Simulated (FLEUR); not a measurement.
# Collinear magnetic orders of TbZn with FLEUR, part 3 of 3

Does TbZn prefer parallel or opposed moments?

FLEUR MaX-R8.1; PBE with U = 6 eV on Tb f; all-electron FLAPW, Dirac cores, scalar-relativistic bands.

So far, largest spin moment in the muffin-tin sphere (μB): step 2 (order 1, typed as ferro +) 6.32; step 3 (run 2 (antiferro q=(0,0,1/2) +-)) 6.26; step 4 (order 3, typed as antiferro q=(0,1/2,1/2) +-) 6.21.

## 6. Spin–orbit coupling, moments along [001]

Level of this step: PBE with U = 6 eV on Tb f; all-electron FLAPW, Dirac cores, scalar-relativistic bands with spin-orbit coupling (FLEUR).

Spin–orbit coupling ties the spins to the lattice and lets orbital moments form.

A new self-consistent run of the start ferro +, with the moments along z. Here n_mmp_mat seeds f states of whole m by Hund's three rules. The k list default-1 (kpts.xml, not shown) is a Γ-centred 6×6×6 mesh.

File inp.xml:

```
<?xml version="1.0" encoding="UTF-8" standalone="no"?>
<fleurInput fleurInputVersion="0.39">
   <comment>
      TbZn
   </comment>
   <calculationSetup>
      <cutoffs Kmax="3.6" Gmax="10.8" GmaxXC="10.8" numbands="71"/>
      <scfLoop itmax="130" minDistance="0.0001" maxIterBroyd="15" imix="Anderson" alpha="0.05" precondParam="0.0" spinf="2.0" sdNocoIR="T"/>
      <coreElectrons ctail="T" frcor="F" kcrel="0" coretail_lmax="0"/>
      <xcFunctional name="pbe" relativisticCorrections="F"/>
      <magnetism jspins="2"/>
      <soc l_soc="T" theta="0.0" phi="0.0" spav="F"/>
      <expertModes spex="0" secvar="F"/>
      <geometryOptimization l_f="F" forcealpha="1.0" forcemix="BFGS" epsdisp="0.00001" epsforce="0.00001"/>
      <ldaU l_linMix="F" mixParam="0.05" spinf="1.0"/>
   </calculationSetup>
   <cell>
      <bzIntegration valenceElectrons="31.0" mode="hist" fermiSmearingEnergy="0.00293995">
         <kPointListSelection listName="default-1"/>
         <xi:include xmlns:xi="http://www.w3.org/2001/XInclude" href="kpts.xml"> </xi:include>
      </bzIntegration>
      <xi:include xmlns:xi="http://www.w3.org/2001/XInclude" href="sym.xml"> </xi:include>
      <bulkLattice scale="1.0">
         <bravaisMatrix>
            <row-1>    6.7387633603235990     0.0000000000000000     0.0000000000000000</row-1>
            <row-2>    0.0000000000000000     6.7387633603235990     0.0000000000000000</row-2>
            <row-3>    0.0000000000000000     0.0000000000000000     6.7387633603235990</row-3>
         </bravaisMatrix>
      </bulkLattice>
   </cell>
   <atomSpecies>
      <species name="Terbium (T6.000" element="Tb" atomicNumber="65">
         <mtSphere radius="2.8" gridPoints="925" logIncrement="0.014"/>
         <atomicCutoffs lmax="10" lnonsphr="8"/>
         <electronConfig flipSpins="F">
            <coreConfig>(1s1/2) (2s1/2) (2p1/2) (2p3/2) (3s1/2) (3p1/2) (3p3/2) (4s1/2) (3d3/2) (3d5/2) (4p1/2) (4p3/2) (4d3/2) (4d5/2)</coreConfig>
            <valenceConfig>(5s1/2) (5p1/2) (5p3/2) (6s1/2) (4f5/2) (4f7/2)</valenceConfig>
            <stateOccupation state="(4f5/2)" spinUp="3.0" spinDown="0.8571428571429"/>
            <stateOccupation state="(4f7/2)" spinUp="4.0" spinDown="1.1428571428571"/>
         </electronConfig>
         <energyParameters s="6" p="6" d="5" f="4"/>
         <ldaU l="3" U="6.0" J="0.0" l_amf="F"/>
         <lo type="SCLO" l="0" n="5" eDeriv="0"/>
         <lo type="SCLO" l="1" n="5" eDeriv="0"/>
      </species>
      <species name="Zinc (Zn)" element="Zn" atomicNumber="30">
         <mtSphere radius="2.8" gridPoints="925" logIncrement="0.014"/>
         <atomicCutoffs lmax="10" lnonsphr="8"/>
         <electronConfig flipSpins="F">
            <coreConfig>(1s1/2) (2s1/2) (2p1/2) (2p3/2) (3s1/2) (3p1/2) (3p3/2)</coreConfig>
            <valenceConfig>(4s1/2) (3d3/2) (3d5/2)</valenceConfig>
         </electronConfig>
         <energyParameters s="4" p="4" d="3" f="4"/>
      </species>
   </atomSpecies>
   <atomGroups>
      <atomGroup species="Terbium (T6.000">
         <relPos label="                   1">.0000000000 .0000000000 .0000000000</relPos>
         <force calculate="T" relaxXYZ="TTT"/>
      </atomGroup>
      <atomGroup species="Zinc (Zn)">
         <relPos label="                   2">1.000/2.000 1.000/2.000 1.000/2.000</relPos>
         <force calculate="T" relaxXYZ="TTT"/>
      </atomGroup>
   </atomGroups>
   <output dos="F" band="F" slice="F">
      <bandDOS minEnergy="-.5*Htr" maxEnergy="0.5*Htr" sigma="0.015" storeEVData="T"/>
      <plotting iplot="0" polar="F">
         <plot TwoD="T" vec1="  1.0  0.0  0.0" vec2="  0.0  1.0  0.0" vec3="  0.0  0.0  1.0" zero="  0.0  0.0  0.0" file="plot"/>
      </plotting>
      <moessbauerParams electricFieldGradient="F" isomerShift="F" coreHyperfine="F" valenceHyperfine="F"/>
   </output>
</fleurInput>
```

File crystal.txt:

```
TbZn
&input film=F cartesian=F /
3.56600000000  0.00000000000  0.00000000000
0.00000000000  3.56600000000  0.00000000000
0.00000000000  0.00000000000  3.56600000000
1.8897261246
1.0 1.0 1.0

2
65 0.00000000000  0.00000000000  0.00000000000 : 6.000
30 0.50000000000  0.50000000000  0.50000000000

&soc 0.0000000 0.0000000 /
&kpt div1=6 div2=6 div3=6 gamma=T /
```

On the command line:

```bash
OMP_NUM_THREADS=1 inpgen -f crystal.txt > inpgen.log  # inp.xml is then edited as shown
OMP_NUM_THREADS=1 mpirun -n 4 fleur_MPI > fleur.log
```

The program printed:

```text
[banner, memory and clock lines left out]
Welcome to FLEUR        (www.flapw.de)
      MaX-Release 8.1          (www.max-centre.eu)

 ========== k-point set info ==========
 Selected k-point list: default-1
 k-point list type: mesh
 6 x 6 x 6
 Number of k points: 44

 [... set-up left out ...]
 Iteration:     1   Distance:      41.51326533 me/bohr^3
 Iteration:     2   Distance:      29.75930944 me/bohr^3
 Iteration:     3   Distance:      29.27952417 me/bohr^3
 Iteration:     4   Distance:      25.00294604 me/bohr^3
 Iteration:     5   Distance:      23.72469338 me/bohr^3
 Iteration:     6   Distance:      20.05137324 me/bohr^3
 Iteration:     7   Distance:       4.01366737 me/bohr^3
 Iteration:     8   Distance:       2.79791662 me/bohr^3
 Iteration:     9   Distance:       1.04006455 me/bohr^3
 Iteration:    10   Distance:       0.76518465 me/bohr^3
[... 11 iterations left out ...]
 Iteration:    22   Distance:       0.06489380 me/bohr^3
 Iteration:    23   Distance:       0.04456941 me/bohr^3
 Iteration:    24   Distance:       0.00889787 me/bohr^3
 Iteration:    25   Distance:       0.00828048 me/bohr^3
 Iteration:    26   Distance:       0.00235005 me/bohr^3
 Iteration:    27   Distance:       0.00228799 me/bohr^3
 Iteration:    28   Distance:       0.00047378 me/bohr^3
 Iteration:    29   Distance:       0.00016783 me/bohr^3
 Iteration:    30   Distance:       0.00016254 me/bohr^3
 Iteration:    31   Distance:       0.00008188 me/bohr^3

 ********************************************************************
 Run finished successfully
 Stop message:
   all done
 ********************************************************************

--- out.xml (last complete iteration) ---
<iteration numberForCurrentRun="   31" overallNumber="   31">
         [... left out ...]
         <bandgap value="0.0112563946" units="eV"/>
         <sumValenceSingleParticleEnergies value="-4.5802596733" units="Htr"/>
         <FermiEnergy value="0.2902005472" units="Htr"/>
         [... left out ...]
         <magneticMomentsInMTSpheres units="muBohr">
            <globalMagMoment atomType="1" vec="0.00000   0.00000   6.28262"/>
            <globalMagMoment atomType="2" vec="0.00000   0.00000   0.04299"/>
         </magneticMomentsInMTSpheres>
         <orbitalMomentsInMTSpheres units="muBohr">
            <globalMagMoment atomType="1" vec="0.00000   0.00000   2.94593"/>
            <globalMagMoment atomType="2" vec="0.00000   0.00000  -0.00030"/>
         </orbitalMomentsInMTSpheres>
         [... left out ...]
         <totalEnergy value="   -13515.2472502761" units="Htr">
            <sumOfEigenvalues value="    -8236.9443344058">
               <coreElectrons value="-8232.3640747324"/>
               <valenceElectrons value="-4.5802596733"/>
            </sumOfEigenvalues>
         [... left out ...]
            <freeEnergy value="-13515.2483916240"/>
            <extrapolationTo0K value="-13515.2478209500"/>
         </totalEnergy>
         [... left out ...]
         <ldaUDensityMatrixConvergence>
            <distance spin="1" distance="0.000000"/>
            <distance spin="2" distance="0.000003"/>
         </ldaUDensityMatrixConvergence>
         <densityConvergence units="me/bohr^3">
            <chargeDensity spin="1" distance="0.0000460297"/>
            <chargeDensity spin="2" distance="0.0000508627"/>
            <overallChargeDensity distance="0.0000520258"/>
            <spinDensity distance="0.0000818829"/>
         </densityConvergence>
      </iteration>
```

Elapsed: 95 s, on 4 MPI ranks of Intel Xeon Platinum 8259CL at 2.50GHz (Skylake/Cascade Lake), shared host; peak memory 0.36 GiB.

This step gave:

| Property | Result |
| --- | --- |
| free energy | -367768.6442 eV |
| program's band gap on this mesh (in a metal only a level spacing) | 0.01126 eV |
| magnetization | 6.566 μB |
| final state | ferromagnetic |
| largest moment | 6.283 μB |
| orbital moment along the spin | 2.946 μB |

Orbital moment in the sphere, along the spin axis by atom:

```tsv
atom	orbital moment in the sphere, along the spin axis (μB)
Tb1	2.95
Zn2	0.00
```

## 7. Results

```yaml
lowest_state_found: ferromagnetic (typed ferro +)
largest_site_spin_moment: 6.32 μB
next_finished_state: antiferromagnetic, 32.6 meV a seeded atom higher
orbital_moment_on_the_atom_of_largest_spin_along_its_spin_spin_orbit_run: 2.95 μB
spin_plus_orbital_moment: Tb 9.23 μB
```

**Reading.** The lowest state found is ferromagnetic, reached from the start ferro +, with moments up to 6.32 μB. The next finished state costs 33 meV a seeded atom. The orbital moment is parallel to the spin, as Hund's third rule has it for a shell over half filled. The f shell was seeded by Hund's rules, so the run need not end in the lowest state; crystal-field states that mix several m can carry less. Only 3 starts were tried; other patterns of signs, canted and longer-period orders were not. Open f shells have many stationary orbital fillings, so the state need not be the lowest, and spin-only moments miss the orbital part. Under a U the differences between the orders can hold more than exchange, though the occupations look alike.

[Logs and program files are shortened in this print: banners, set-up blocks, solver, clock and traceback lines can be left out without a mark of their own.]

[Logs are printed without paths, hosts, clocks, repeated set-up lines and the standing remarks that a program may print on its own settings, such as how far it seeks lower states.]

[Hosts, paths, dates, database ids (printed as entryN), source tags and the programs' standing remarks are cut or masked in the printed files.]

[Where a cell is said to come from a database of computed structures, the database is the Materials Project.]
